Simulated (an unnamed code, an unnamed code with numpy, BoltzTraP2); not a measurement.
**What limits the mobility in BaO**

Aim: how strongly do carriers in BaO couple to the lattice, and what mobility can be expected? The cell was relaxed beforehand at this level; its volume lies 14.0 % under that of the starting entry.

Program: the unnamed code. Level of theory: DFT LDA, scalar-relativistic, plane waves, PAW. Results are calculated unless marked as measured.

## Step 1: Set-up

It takes space group P6_3/mmc (No. 194, hexagonal). The conventional cell has a = 4.448 Å, b = 4.448 Å, c = 5.461 Å, α = 90.00°, β = 90.00°, γ = 120.00°. Ba has 5 O at 2.57 to 2.73 Å nearest. Nearest to O lie 5 Ba at 2.57 to 2.73 Å. Farther neighbours and most contacts between anions are not listed.

Structure file:

```cif
data_structure
_symmetry_space_group_name_H-M 'P6_3/mmc'
_symmetry_Int_Tables_number 194
_cell_length_a 4.4480
_cell_length_b 4.4480
_cell_length_c 5.4613
_cell_angle_alpha 90.000
_cell_angle_beta 90.000
_cell_angle_gamma 120.000
_cell_volume 93.57
loop_
_atom_site_label
_atom_site_type_symbol
_atom_site_symmetry_multiplicity
_atom_site_Wyckoff_symbol
_atom_site_fract_x
_atom_site_fract_y
_atom_site_fract_z
_atom_site_occupancy
Ba1 Ba 2 d 0.66667 0.33333 0.25000 1
O1 O 2 c 0.66667 0.33333 0.75000 1
```

## Step 2: Tighter thresholds

The runs that follow take small differences, which need a base closer to rest than an ordinary relaxation gives.

input.yaml reads:

```yaml
crystal:
  lattice:
    - [4.4479890648, 0.0, 0.0]
    - [-2.2239945324, 3.8520715259, 0.0]
    - [0.0, 0.0, 5.4612545628]
  atoms:
    - { symbol: Ba, position: [0.6666666667, 0.3333333333, 0.4375] }
    - { symbol: Ba, position: [0.3333333333, 0.6666666667, 0.9375] }
    - { symbol: O, position: [0.6666666667, 0.3333333333, 0.9375] }
    - { symbol: O, position: [0.3333333333, 0.6666666667, 0.4375] }
kpoints:
  mp_grid: { grid: [9, 9, 6] }
hamiltonian:
  xc: lda
scf:
  occupations: { method: fixed }
output:
  forces: true
  stress: true
  eigenvalues: true
relax:
  adjacent_minimum: "off"
  f_tol: 0.001
  max_steps: 60
  cell: { stress_tol: 0.01 }
```

Launch:

```sh
$ dft run input.yaml --threads 2 --pin off --max-ram 5120MiB --backend cpu --events-out ev --progress --plain --runs-dir out
```

Numbers of over 12 decimals in the logs are rounded to 6 here.

The program printed:

```text
Engine: dft, aarch64-unknown-linux-gnu
Pseudopotentials: kind: paw
Pseudopotential: Ba, paw, valence charge 10, recommended cutoff 420 eV (normal), Ba.paw
Pseudopotential: O, paw, valence charge 6, recommended cutoff 420 eV (normal), O.paw
Functional definition: SPW92
  exchange = slater_x
  correlation = pw_c
Crystal: 4 atoms, lattice volume = 93.573 Å³
Basis set: ecut = 420 eV, 1849 PW (Γ)
[...]
cell:  # Å, volume = 93.5628 Å³
    - [4.448340, 0.0, 0.0]
    - [-2.224170, 3.852375, 0.0]
    - [0.0, 0.0, 5.459801]
  atoms:
    - { symbol: Ba, position: [0.666667, 0.333333, 0.4375] }
    - { symbol: Ba, position: [0.333333, 0.666667, 0.937500] }
    - { symbol: O, position: [0.666667, 0.333333, 0.937500] }
    - { symbol: O, position: [0.333333, 0.666667, 0.4375] }
[key lines of the parts left out:]
SCF converged after 6 iterations
Free energy (F): -12675.018935 eV
Fermi energy:    7.202502 eV
P = ⅓ Tr σ = 0.0017 GPa (0.017 kbar)
```

Wall time 9.6 s (2 threads of Arm Neoverse V2, shared host); peak memory 0.38 GiB; 19 s of CPU time.

Little changed from the start: no atom moved by 0.005 Å and no cell edge by 0.1 %.

Numbers from this step:

```yaml
free_energy: -12675.0189 eV
pressure: 0.001670 GPa
energy_per_atom: -3168.7547 eV
volume_per_atom: 23.39 Å³
vbm_k: 0, 0, 0
cbm_k: 0, 0, 0
gap_on_the_ground_state_mesh: 2.007 eV
direct_gap_on_the_ground_state_mesh: 2.007 eV
```

## Step 3: Curvature at the band edges

The curvature is taken from levels at small steps around each extremum, in 13 directions and at two step lengths.

input.yaml reads:

```yaml
crystal:
  lattice:
    - [4.4483395414, 0.0, 0.0]
    - [-2.2241697707, 3.8523750475, 0.0]
    - [0.0, 0.0, 5.4598007582]
  atoms:
    - { symbol: Ba, position: [0.6666666667, 0.3333333333, 0.4375] }
    - { symbol: Ba, position: [0.3333333333, 0.6666666667, 0.9375] }
    - { symbol: O, position: [0.6666666667, 0.3333333333, 0.9375] }
    - { symbol: O, position: [0.3333333333, 0.6666666667, 0.4375] }
kpoints:
  mp_grid: { grid: [9, 9, 6] }
hamiltonian:
  xc: lda
scf:
  occupations: { method: gaussian, width: 0.01 }
  n_extra_bands: 10
output:
  eigenvalues: true
  eigenstates:
    kpoints:
      - [0.0, 0.0, 0.0]
      - [0.005663802, -0.002831901, 0.0]
      - [0.0, 0.004904996, 0.0]
      - [0.0, 0.0, 0.006951634]
      - [0.004004913, 0.0014659, 0.0]
      - [0.004004913, -0.005470812, 0.0]
      - [0.004004913, -0.002002456, 0.004915548]
      - [0.004004913, -0.002002456, -0.004915548]
      [... 204 more points cut here ...]
checkpoint:
  read: start.run
  write: ck
  compress: false
  write_wavefunctions: false
  write_every: 100000
```

The program printed:

```text
[...]
Crystal: 4 atoms, lattice volume = 93.563 Å³
Basis set: ecut = 420 eV, 1849 PW (Γ)
Bands: 26, of which v1, the nominal top of the filled ones, is band 16 counted from 1 (15 counted from 0)
Symmetry: 24 space group operations
[...]
k-points: 48 of 486
[...]
--- Band table (eV; the first three rows and the last of 48) ---
  k-point 0: bands = [... 12 lower, 5.9714, 5.9714, 6.4971, 7.2025, 9.2093, 11.7492, 11.7492, 12.7565, ... 6 higher]
  k-point 1: bands = [... 12 lower, 5.9028, 5.9028, 6.1417, 6.8780, 9.4439, 12.0132, 12.0132, 12.3138, ... 6 higher]
  k-point 2: bands = [... 12 lower, 5.6463, 5.7405, 5.7405, 6.1856, 9.9522, 11.4595, 12.6924, 12.6924, ... 6 higher]
  k-point 47: bands = [... 12 lower, 5.7253, 5.7253, 6.9323, 6.9323, 10.3216, 10.3216, 13.0246, 13.0246, ... 6 higher]
[key lines of the parts left out:]
SCF converged after 3 iterations
Free energy (F): -12675.018935 eV
Fermi energy:    8.205885 eV
```

It took 10 s on 2 threads; peak memory 0.47 GiB; 21 s of CPU time.

Numbers from this step:

- gap: 2.007 eV
- least direct gap at the extrema: 2.007 eV

Principal masses from central differences at 0.008 and 0.03 1/Å; none where several bands meet, where no mass tensor could be fitted or where the gap at the point is too small for a parabola. Band extrema:

```tsv
band	point	k1	k2	k3	valleys in the zone	degeneracy	E - E_VBM (eV)	direct gap there (eV)	m1 (m_e)	m2 (m_e)	m3 (m_e)	DOS mass of one valley (m_e)	conductivity mass (m_e)	non-parabolicity (1/eV)
conduction	Γ	0	0	0	1	1	2.007	2.007	0.352	0.352	0.511	0.398	0.393	-
conduction	K	0.3333	0.3333	0	2	1	2.134	2.142	0.511	0.674	0.674	0.615	0.609	-
valence	Γ	0	0	0	1	1	0	2.007	0.399	3.12	3.12	1.57	0.953	-
valence	K	0.3333	0.3333	0	2	1	-0.0078	2.142	1.14	1.15	3.33	1.63	1.46	-
```

The refined gap is 2.007 eV, within a few meV of the value on the ground-state mesh. Spin–orbit coupling is left out, and with these heavy atoms it can move the edges and change the masses.

## Step 4: Deformation potentials

Levels of different cells share no zero. Differences between bands need none; single edges are taken against the potential at the nuclei.

This step: DFT LDA, scalar-relativistic, plane waves, PAW (unnamed code with numpy post-processing).

Numbers from this step:

```
modulus for uniform scaling (Voigt)     : 68.7 GPa
conduction volume potential             : 0.321 eV, from the electrostatic potential at the nuclei
valence volume potential                : -0.152 eV, from the electrostatic potential at the nuclei
longitudinal constants                  : 83, 83, 130 GPa, along x, y and z of the run's Cartesian frame, ions relaxed
effective acoustic potentials           : 1.08, 3.44 eV, electrons and holes, as the scattering model takes them: the volume part, with a shear part where a uniaxial potential or b and d were obtained; below cubic symmetry the r.m.s. over the strain directions that were run, each counted once
bulk modulus                            : 68.5 GPa
volume deformation potential of the gap : 0.473 eV, dE_gap/dlnV
pressure coefficient of the gap         : -2.2 meV/GPa
```

Central differences at +-0.005; hydro per unit volume strain; mean over a degenerate set; potential at the nuclei: smooth potential under a Gaussian of 0.2 Å, mean over atoms; neither reference gives absolute potentials. Deformation, by row:

```tsv
strain	band	point	kx (Å⁻¹)	ky (Å⁻¹)	kz (Å⁻¹)	dE/d(strain), from the electrostatic potential at the nuclei (eV)	the same from the deepest semicore band (eV)	lowest branch less the mean (eV)	highest branch less the mean (eV)
hydro	conduction	Γ	0	0	0	0.321	-	-	-
hydro	conduction	K	-0.942	0	0	3.326	-	-	-
hydro	valence	Γ	0	0	0	-0.152	-	-	-
xx	conduction	Γ	0	0	0	-0.264	-	-	-
xx	conduction	K	-0.942	0	0	4.005	-	-	-
xx	valence	Γ	0	0	0	1.991	-	-	-
zz	conduction	Γ	0	0	0	1.505	-	-	-
zz	conduction	K	-0.942	0	0	1.977	-	-	-
zz	valence	Γ	0	0	0	-4.433	-	-	-
```

One per cent more volume, by uniform scaling, moves the gap of 2.01 eV by +5 meV.

## Step 5: Zone-centre phonons and dielectric response

The response to fields and displacements at Γ gives ε∞, the Born charges and the optical modes.

This step: DFT LDA, scalar-relativistic, plane waves, PAW (unnamed code).

input.yaml, the sections that differ from step 3:

```yaml
scf:
  occupations: { method: fixed }
output:
  eigenvalues: true
phonons:
  method: dfpt
  dielectric: true
  rigid_motions: translations
# crystal, kpoints, hamiltonian: as in step 3
# checkpoint: removed
```

The program printed:

```text
[...]
Crystal: 4 atoms, lattice volume = 93.563 Å³
Basis set: ecut = 420 eV, 1849 PW (Γ), exchange–correlation on 60×60×80 points (8 copies of the dense FFT grid, shifted against one another)
Bands: 20, of which v1, the nominal top of the filled ones, is band 16 counted from 1 (15 counted from 0)
[... 1 set-up line as in the run before ...]
k-points: 140 of 486 (irreducible under 2 space group operations, time reversal used)
[...]
optical modes at Γ + LO–TO along q̂ = [1.0000, 0.0000, 0.0000]:
      ω (cm⁻¹)  modes    IR ((D/Å)²/amu)
[...]
optical modes at Γ + LO–TO along q̂ = [0.0000, 1.0000, 0.0000]:
      ω (cm⁻¹)  modes    IR ((D/Å)²/amu)
[...]
optical modes at Γ + LO–TO along q̂ = [0.0000, 0.0000, 1.0000]:
      ω (cm⁻¹)  modes    IR ((D/Å)²/amu)
[...]
136.33      1             0.0000
        253.71      2             0.0000
        265.84      2            37.9041
        386.94      1            22.5509
[key lines of the parts left out:]
SCF converged after 8 iterations
Free energy (F): -12675.018937 eV
Fermi energy:    7.202504 eV
```

The job ended after 2 min (2 threads; peak memory 1.4 GiB).

Numbers from this step:

```yaml
point_group: 6/mmm
```

ε∞:

```
3.78 0.00 0.00
0.00 3.78 0.00
0.00 0.00 3.73
```

ε₀ (ions relaxed, fixed cell):

```
 9.89  0.00  0.00
 0.00  9.89  0.00
 0.00  0.00 47.38
```

Born charge (rows field, columns displacement) (e), principal values of the symmetric part by kind of site:

```tsv
atom	atoms with these values	low	middle	high	mean
Ba1	2	2.43	2.43	2.65	2.50
O3	2	-2.65	-2.43	-2.43	-2.50
```

In full for O3:

```
-2.43  0.00  0.00
 0.00 -2.43  0.00
 0.00  0.00 -2.65
```

Transverse modes. Infrared lines, with heights relative to the strongest:

```tsv
position (cm⁻¹)	label	IR intensity ((D/A)^2/amu), degenerate modes summed, relative
72	E2g	0.0
108	A2u	59
132	B1g	0.0
136	B1g	0.0
254	E2g	0.0
266	E1u	100
```

No LO-TO term; unit eigenvectors of the mass-weighted matrix. Modes at Γ, with each element's share of the kinetic energy:

```tsv
mode	frequency (cm⁻¹)	symmetry	Ba %	O %
1	0.0	-	90	10
2	0.0	-	90	10
3	0.0	-	90	10
4	72.2	E2g	88	12
5	72.2	E2g	88	12
6	108.5	A2u	10	90
7	132.2	B1g	10	90
8	136.3	B1g	90	10
9	253.7	E2g	12	88
10	253.7	E2g	12	88
11	265.8	E1u	10	90
12	265.8	E1u	10	90
```

Displacements in mode 4 (72.2 cm⁻¹), the largest set to 1:
```
Ba1  0.00 -0.94  0.00
Ba2  0.00  0.94  0.00
O3   0.00  1.00  0.00
O4   0.00 -1.00  0.00
```

Displacements in mode 9 (253.7 cm⁻¹), the largest set to 1:
```
Ba1  0.00 -0.12  0.00
Ba2  0.00  0.12  0.00
O3   0.00 -1.00  0.00
O4   0.00  1.00  0.00
```

The ions raise the dielectric constant from 3.76 to 22.4, as means over the axes. At Γ itself the modes leave out the LO-TO term; with it the longitudinal polar modes lie above their transverse partners.

## Step 6: Polaron and mobility models

The masses and dielectric data now enter closed formulas: Feynman's polaron for polar coupling, and, with the potentials and the stiffness, relaxation times for acoustic, polar and impurity scattering.

This step: DFT LDA, scalar-relativistic, plane waves, PAW (unnamed code with numpy post-processing).

This step gave:

- electron hydrogenic level: 10.7 meV, effective-mass donor or acceptor, conductivity mass and static constant
- electron bohr radius: 30.2 Å
- hole hydrogenic level: 25.9 meV, effective-mass donor or acceptor, conductivity mass and static constant
- hole bohr radius: 12.4 Å
- Wannier exciton binding: 268, 7.55 meV, with eps_inf and with eps_static

Parabolic valleys; elastic rates added, polar scattering with in-scattering (Rode's ladder). Electrons at 300 K, model:

```tsv
n = N_ionised (cm^-3)	mobility (cm²/Vs)	|S| (uV/K)	conductivity (S/cm)	power factor (uW/cm K²)
1.00e15	75.3	918	0.0121	0.0102
1.00e16	75.1	719	0.12	0.0623
1.00e17	74	522	1.19	0.323
1.00e18	68	328	10.9	1.17
1.00e19	50.8	154	81.4	1.93
1.00e20	59.2	49	949	2.3
```

Isotropic Froehlich model, one effective LO mode; binding, v, w, mass and radius near 0 K, while the mobility takes v and w at 300 K. Polarons, by row:

```tsv
carrier	Froehlich alpha	alpha hw (meV)	Feynman binding energy (meV)	v	w	model mass v²/w² (band masses)	radius (Å)	Hellwarth mobility at 300 K (cm²/Vs)
electron	2.27	117	121	3.24	2.63	1.52	22.3	27.9
hole	4.51	232	251	3.81	2.2	3.01	7.44	3.06
```

300 K, model. Table of mobility, electron, mobility by carriers:

```tsv
carriers (cm^-3)	mobility, electron, mobility (cm²/Vs)
1.0e15	75.3
1.0e16	75.1
1.0e17	74
1.0e18	68
1.0e19	50.8
1.0e20	59.2
```

Models at n = N_ionised = 1e16 cm^-3; no intervalley or optical deformation scattering. The electron mobility by temperature; values in cm²/Vs:

```tsv
temperature (K)	Hellwarth polaron	acoustic	polar optical	impurity	total
100	679	2.7e5	5850	43000	4630
150	129	1.5e5	747	69700	722
200	58.7	96200	247	99100	244
300	27.9	52400	75.4	1.6e5	75.1
400	19.6	34000	41.1	2.4e5	41.1
500	15.9	24400	28.9	3.2e5	28.9
700	12.5	14700	19.8	4.9e5	19.8
```

Models at n = N_ionised = 1e16 cm^-3; no intervalley or optical deformation scattering. Hole mobility, Hellwarth polaron against temperature:

```tsv
temperature (K)	hole mobility, Hellwarth polaron (cm²/Vs)
100	76
150	14.4
200	6.44
300	3.06
400	2.22
500	1.88
700	1.59
```

Formulas: α = (e²/4πε₀ħ)(1/ε∞ − 1/ε₀)√(m/2ħω) with the density-of-states mass of one valley; Feynman's variational v and w at temperature (Ōsaka), with Hellwarth's mobility on the conductivity mass; acoustic rate ∝ D² kT g(E)/C; Brooks–Herring impurities; elastic rates added at each energy, and the polar term solved with its in-scattering on Rode's ladder of energies E ± ħω; hydrogenic level 13.6 eV · m/ε₀² on the conductivity mass. The relaxation-time rows were computed again from the same inputs, since a first pass had left out the in-scattering and read low.

The models took:

| Item | Value |
| --- | --- |
| masses from | DFT LDA, scalar-relativistic, plane waves, PAW  |
| coupling from | DFT LDA, scalar-relativistic, plane waves, PAW  |
| ε∞ | 3.76  |
| ε static | 22.39  |
| LO energy | 51.55 meV, effective (Hellwarth-Biaggio B) |
| longitudinal modulus | 98.7 GPa |
| potential reference | electrostatic potential at the nuclei  |
| electron DOS mass | 0.398 m_e, one valley and band |
| electron conductivity mass | 0.393 m_e |
| electron valleys or bands | 1  |
| electron deformation potential | 1.08 eV (0.5 at least) |
| hole DOS mass | 1.57 m_e, one valley and band |
| hole conductivity mass | 0.953 m_e |
| hole valleys or bands | 1  |

## Step 7: Summary of results

```yaml
electron_polaron: α = 2.27, binding 121 meV, Hellwarth mobility (polar modes) 27.9 cm²/Vs at 300 K
hole_polaron: α = 4.51, binding 251 meV, Hellwarth mobility (polar modes) 3.06 cm²/Vs at 300 K
electron_mobility_model_300_k_1e17_cm_minus3: 74 cm²/Vs
electron_hydrogenic_level: 10.7 meV, effective-mass donor or acceptor, conductivity mass and static constant
electron_bohr_radius: 30.2 Å
hole_hydrogenic_level: 25.9 meV, effective-mass donor or acceptor, conductivity mass and static constant
hole_bohr_radius: 12.4 Å
wannier_exciton_binding: 268, 7.55 meV, with eps_inf and with eps_static
```

In words: The relaxation-time mobilities include in-scattering, computed again from the inputs after a first pass without it. Both carriers couple with intermediate strength, and form large polarons of raised mass. No relaxation-time mobility is given for the hole: its polar coupling is too strong for a scattering picture. The continuum model cannot tell whether a carrier traps itself on a few atoms, as holes do in many halides and oxides. Two models stand side by side: the polaron model dresses the carrier and counts polar modes alone, while the relaxation-time model keeps the bare mass and adds acoustic and impurity scattering, so their mobilities need not agree. Hellwarth's formula also reads low where kT is well under the phonon energy, by about 3kT/2ħω. For electrons at 300 K and 1e16 cm⁻³ the polar optical scattering limits the model's mobility. The pressure coefficient in the table follows from the strain along each axis, since pressure strains this cell unevenly. The masses differ strongly by direction, which one averaged mobility hides. These are closed-form models on parabolic, isotropic bands, good for trends. They leave out intervalley, optical deformation and piezoelectric scattering, so where polar coupling is weak the mobilities can be several times too high, for holes up to ten times. The order of the valleys is fragile: by their volume potentials in LDA the K valley drops below the Γ valley at a volume change of about -4.2 %. Semilocal functionals usually give gaps that are too small, and light masses that are too light along with them. Spin–orbit coupling is left out, which can shift and split bands of the heavier elements. Heavy hole masses rest on level differences of a few meV, which the changing plane-wave count disturbs at this cutoff; they can be off by a quarter. Below cubic symmetry pressure strains the axes unequally, so the pressure coefficient is built from the potentials along the axes and differs from −a/B.

[Launcher and loader lines and one remark on files are left out of these logs.]

[Logs are printed without paths, hosts, clocks, repeated set-up lines and the standing remarks that a program may print on its own settings, such as how far it seeks lower states.]

[Hosts, paths, dates, database ids (printed as entryN), source tags and the programs' standing remarks are cut or masked in the printed files.]
